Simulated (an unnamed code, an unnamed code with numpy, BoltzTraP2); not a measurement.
# Al2O3 (Corundum): band edges, effective masses and transport, part 3 of 3

Wanted: the gap, valleys, effective masses and constant-relaxation-time transport of Al2O3 (Corundum).

unnamed code; DFT LDA, scalar-relativistic, plane waves, PAW.

So far, gap on the ground-state mesh (eV): step 2 (a first look on a coarse mesh) 6.16; step 3 (relaxing the atoms, smearing width 0.02 eV) 6.18; step 5 (smearing width 0.01 eV, other band count) 6.18.

### Step 6. Boltzmann transport at constant relaxation time (continued)

The density of states has structure finer than the step of the table below, so its rows give means over 0.25 eV, whole bins alone (the curve runs from -1.5 to 7.66 eV). Peaks (eV: height): -1.300: 14.4, -0.980: 9.35, -0.740: 9.99, -0.300: 12.3.

The density of states by energy, zero at the valence-band maximum; means over each step:

energy (eV), density of states (states/eV/cell) and a bar:
```
    -1.25       10.5 ##############################
    -1.00        7.2 #####################
    -0.75        8.4 ########################
    -0.50        8.4 ########################
    -0.25        8.3 ########################
     0.00        1.7 #####
     0.25        0.0 
     0.50        0.0 
     0.75        0.0 
     1.00        0.0 
     1.25        0.0 
     1.50        0.0 
     1.75        0.0 
     2.00        0.0 
     2.25        0.0 
     2.50        0.0 
     2.75        0.0 
     3.00        0.0 
     3.25        0.0 
     3.50        0.0 
     3.75        0.0 
     4.00        0.0 
     4.25        0.0 
     4.50        0.0 
     4.75        0.0 
     5.00        0.0 
     5.25        0.0 
     5.50        0.0 
     5.75        0.0 
     6.00        0.0 
     6.25        0.0 
     6.50        0.1 
     6.75        0.1 
     7.00        0.2 #
     7.25        0.3 #
     7.50        0.3 #
```

Settings: bands on 12×12×12 points, 1093 star functions (5 a point), sums on 70×70×70; no shift of the gap.

The thermal density-of-states mass of electrons, 0.39 mₑ, agrees with 0.39 mₑ from the curvature and the valley count.

### Step 7. BoltzTraP2

A public code on the same bands checks the own sums.

This step: DFT LDA, scalar-relativistic, plane waves, PAW; rigid bands, constant relaxation time (BoltzTraP2 26.3.1).

On the command line:

```
btp2 -vv -n 4 interpolate -m 10 -e -0.18 -E 0.18 boltztrap.boltztrap
btp2 -vv -n 4 integrate interpolation.bt2 200:900:200
```

Numbers of over 12 decimals in the logs are rounded to 6 here.

Output:

```text
[... loader messages cut ...]
INFO    │ successfully loaded a VASP calculation
INFO    │ Fermi energy: 0.384547
INFO    │ Number of independent second-order linear response tensors: 2
INFO    │ Nvalence (before BANDANA) = 48.0
INFO    │ BANDANA output
INFO    │ 15 0.171954 0.219051 True
INFO    │ 16 0.178591 0.219051 True
INFO    │ 17 0.194034 0.229441 True
INFO    │ 18 0.197005 0.230289 True
INFO    │ 19 0.197005 0.253532 True
INFO    │ 20 0.227815 0.257828 True
INFO    │ 21 0.236156 0.270308 True
INFO    │ 22 0.241935 0.270308 True
INFO    │ 23 0.248911 0.271006 True
INFO    │ 24 0.498089 0.626659 True
INFO    │ Nvalence (after BANDANA chops off low and high lying bands) = 18.0
INFO    │ there are 189 irreducible k points in the input
INFO    │ 1890 irreducible k points have been requested
INFO    │ 12 unique rotations
INFO    │ 22680 total k points in the sphere
INFO    │ 2029 irreducible k points have been generated
INFO    │ the interpolation took 0.308 s
INFO    │ about to save the results to <dir>
INFO    │ saving the results took 0.155 s
INFO    │ successfully loaded a BT2 calculation
INFO    │ Fermi energy: 0.384547
INFO    │ sucessfully loaded interpolation.bt2
INFO    │ rebuilding the bands took 0.489 s
INFO    │ computing the DOS took 0.453 s
INFO    │ smoothing the DOS took 0.00149 s
INFO    │ Temperatures: [200. 400. 600. 800.]
INFO    │ Fermi level from DFT: 0.384547
INFO    │ Refined Fermi level: 0.384606
INFO    │ Intrinsic chemical potential for each T: [0.38460591 0.38460591 0.38460591 0.38460591]
INFO    │ Chemical potentials: [0.19499495 0.19531149 0.19562804 ... 0.60492182 0.60523837 0.60555491]
INFO    │ computing the FD moments took 1.32 s
INFO    │ trace output file: interpolation.trace
INFO    │ conductivity/seebeck output file: interpolation.condtens
INFO    │ Hall coefficient output file: interpolation.halltens
INFO    │ JSON output file: interpolation.btj
```

Run time: 9.1 s. Hardware: 4 threads of Arm Neoverse N1, shared host; peak memory 0.52 GiB; 10 s of CPU time.

Resolved: 1.6 or more steps of the interpolation mesh to the thermal or Fermi wavevector, and some 400 points in the thermal shell; interpolated between the rows of .condtens and .halltens to the stated doping; y agrees with x. Transport, by row, the first 40 of 48 rows:

```
T (K)  doping (cm^-3, + holes)  mu - E_VBM (eV)  S x (uV/K)  S z (uV/K)  sigma/tau x (1/(Ω m s))  sigma/tau z (1/(Ω m s))  kappa_e/tau x (W/(m K s))  kappa_e/tau z (W/(m K s))  R_H xyz, B along z (cm³/C)  resolved by the mesh
  200                 -1.00e21            6.972       -18.1       -23.1                  5.68e19                  5.22e19                    2.52e14                    2.24e14                    -0.00592                    no
  200                 -3.00e20            6.565       -29.7         -23                  1.95e19                  1.63e19                    9.10e13                    9.28e13                     -0.0202                    no
  200                 -1.00e20             6.37       -37.6       -35.6                  7.28e18                  6.22e18                    2.91e13                    3.21e13                     -0.0581                    no
  200                 -3.00e19            6.265       -87.6       -83.6                  2.08e18                  1.92e18                    9.22e12                    8.53e12                       -0.21                    no
  200                 -1.00e19            6.215      -141.6      -130.3                  7.02e17                  6.72e17                    2.80e12                    2.78e12                      -0.635                    no
  200                 -1.00e18            6.159      -314.2      -317.1                  7.19e16                  6.93e16                    2.88e11                    2.42e11                        -6.3                    no
  200                  1.00e18           0.1075       728.5       752.1                  7.28e15                  8.06e15                    2.34e10                    2.92e10                        5.27                   yes
  200                  1.00e19           0.0676       530.2       553.9                  7.28e16                  8.07e16                    2.36e11                    2.94e11                       0.528                   yes
  200                  3.00e19           0.0484       435.7       459.3                  2.18e17                  2.43e17                    7.11e11                    8.87e11                       0.177                   yes
  200                  1.00e20           0.0266       332.4       355.9                  7.28e17                  8.17e17                    2.40e12                    3.00e12                      0.0536                   yes
  200                  3.00e20           0.0047       239.3         262                  2.19e18                  2.52e18                    7.44e12                    9.35e12                      0.0185                   yes
  200                  1.00e21          -0.0272       141.7       160.6                  7.35e18                  9.24e18                    2.71e13                    3.55e13                     0.00613                   yes
  400                 -1.00e21            6.969       -21.2       -20.4                  5.44e19                  4.97e19                    5.16e14                    4.74e14                    -0.00619                   yes
  400                 -3.00e20            6.561       -38.4       -37.1                  1.91e19                  1.74e19                    1.78e14                    1.67e14                     -0.0206                    no
  400                 -1.00e20            6.365       -72.3       -72.1                  6.78e18                  6.32e18                    5.94e13                    5.53e13                     -0.0621                    no
  400                 -3.00e19            6.254      -141.3      -142.3                  2.08e18                  1.92e18                    1.70e13                    1.60e13                      -0.209                    no
  400                 -1.00e19            6.192      -221.1      -218.8                  6.94e17                  6.49e17                    5.45e12                    5.23e12                      -0.632                    no
  400                 -1.00e18            6.102      -410.9      -408.2                  6.98e16                  6.59e16                    5.34e11                    5.07e11                       -6.33                    no
  400                  1.00e18           0.2437       796.5       818.7                  7.26e15                  9.68e15                    4.46e10                    6.61e10                         6.5                   yes
  400                  1.00e19           0.1642       598.2       620.4                  7.26e16                  9.68e16                    4.50e11                    6.67e11                        0.65                   yes
  400                  3.00e19           0.1261       503.6       525.7                  2.18e17                  2.91e17                    1.35e12                    2.01e12                       0.217                   yes
  400                  1.00e20           0.0837         400         422                  7.26e17                  9.74e17                    4.53e12                    6.74e12                      0.0654                   yes
  400                  3.00e20           0.0432       305.8       327.3                  2.18e18                  2.96e18                    1.38e13                    2.06e13                      0.0221                   yes
  400                  1.00e21          -0.0076       203.9       223.7                  7.25e18                  1.02e19                    4.80e13                    7.36e13                     0.00692                   yes
  600                 -1.00e21            6.966       -27.9         -27                  5.39e19                  4.93e19                    7.75e14                    7.09e14                    -0.00624                   yes
  600                 -3.00e20            6.557       -55.4         -55                  1.89e19                  1.73e19                    2.59e14                    2.39e14                     -0.0208                   yes
  600                 -1.00e20            6.357      -104.3      -103.3                  6.67e18                  6.22e18                    8.49e13                    7.83e13                     -0.0626                    no
  600                 -3.00e19            6.234      -184.9        -185                  2.05e18                  1.91e18                    2.41e13                    2.23e13                      -0.209                    no
  600                 -1.00e19            6.158      -271.2      -270.4                  6.88e17                  6.41e17                    7.84e12                    7.34e12                      -0.628                   yes
  600                 -1.00e18             6.03      -465.3        -464                  6.90e16                  6.45e16                    7.73e11                    7.27e11                        -6.3                   yes
  600                  1.00e18           0.3921       837.4       858.2                  6.94e15                  1.02e16                    6.22e10                    9.92e10                        7.17                   yes
  600                  1.00e19           0.2729       639.1       659.9                  6.94e16                  1.02e17                    6.28e11                    9.98e11                       0.718                   yes
  600                  3.00e19           0.2159       544.5       565.3                  2.08e17                  3.08e17                    1.89e12                    3.00e12                       0.239                   yes
  600                  1.00e20           0.1529       440.9       461.6                  6.93e17                  1.03e18                    6.31e12                    1.00e13                       0.072                   yes
  600                  3.00e20           0.0939       346.6         367                  2.08e18                  3.10e18                    1.91e13                    3.04e13                      0.0242                   yes
  600                  1.00e21           0.0238       244.3       263.7                  6.85e18                  1.05e19                    6.49e13                    1.05e14                     0.00744                   yes
  800                 -1.00e21            6.962       -36.2       -35.5                  5.37e19                  4.91e19                    1.02e15                    9.32e14                    -0.00625                   yes
  800                 -3.00e20             6.55       -72.6       -72.1                  1.87e19                  1.72e19                    3.33e14                    3.06e14                     -0.0208                   yes
  800                 -1.00e20            6.344      -131.5      -130.4                  6.59e18                  6.12e18                    1.08e14                    9.96e13                     -0.0627                   yes
  800                 -3.00e19            6.208      -218.6        -218                  2.02e18                  1.88e18                    3.10e13                    2.86e13                      -0.209                   yes
```

Where its mesh resolves the carriers it lies within 1 µV/K of the own sums, in the mean over directions.

### Step 8. Outcome

```yaml
gap: 6.179 eV, direct
valence_band_maximum: Γ
conduction_band_minimum: Γ
electron_masses_m: 0.382, 0.382, 0.411
hole_masses_along_100_from_the_top_branch_down_m: 7.16, 0.46
hole_masses_along_001_from_the_top_branch_down_m: 0.352, 26.1, 26.1
seebeck_coefficient_at_300_k_p_type_1e19_cm_minus3_x_y_z: 570, 570, 593 µV/K
```

What this shows: Al2O3 (Corundum) has a direct gap of 6.18 eV at this level, from Γ to Γ, with conductivity masses of 0.39 mₑ (from the curvature) for electrons and 3.5 mₑ (thermal average) for holes. The conduction valley is nearly isotropic. At 1e20 cm⁻³ and 300 K the power factor over τ is larger for holes, by a factor of 5.7; equal relaxation times are assumed, which favours heavy bands. BoltzTraP2 and the finer own interpolation differ by 0 µV/K in the median over 10 shared points, 1 at most. Between 1e17 and 1e18 cm⁻³ the Seebeck coefficient of holes falls by 198 µV/K, the (k/e) ln 10 = 198 µV/K a decade of a non-degenerate gas. Semilocal functionals usually give gaps that are too small, and light masses that are too light along with them. The cell is held at the given size, where this functional leaves a pressure of -5.2 GPa; gaps, masses and elastic constants belong to that cell. Heavy hole masses rest on level differences of a few meV, which the changing plane-wave count disturbs at this cutoff; they can be off by a quarter.

Calculation against experiment:

```
                 quantity  measured              LDA
band gap (least gap) (eV)       8.7  6.18 (-2.52 eV)
```

Measured values from pmc:5906618 (2018).

Verdict: The band gap is off by -2.52 eV: a clear miss. Local and semilocal functionals usually give gaps below the measured ones. An optical gap can lie under the band gap by the exciton's binding. Zero-point and thermal motion shift the measured gap.

[Launcher and loader lines and one remark on files are left out of these logs.]

[Logs are printed without paths, hosts, clocks, repeated set-up lines and the standing remarks that a program may print on its own settings, such as how far it seeks lower states.]

[Hosts, paths, dates, database ids (printed as entryN), source tags and the programs' standing remarks are cut or masked in the printed files.]
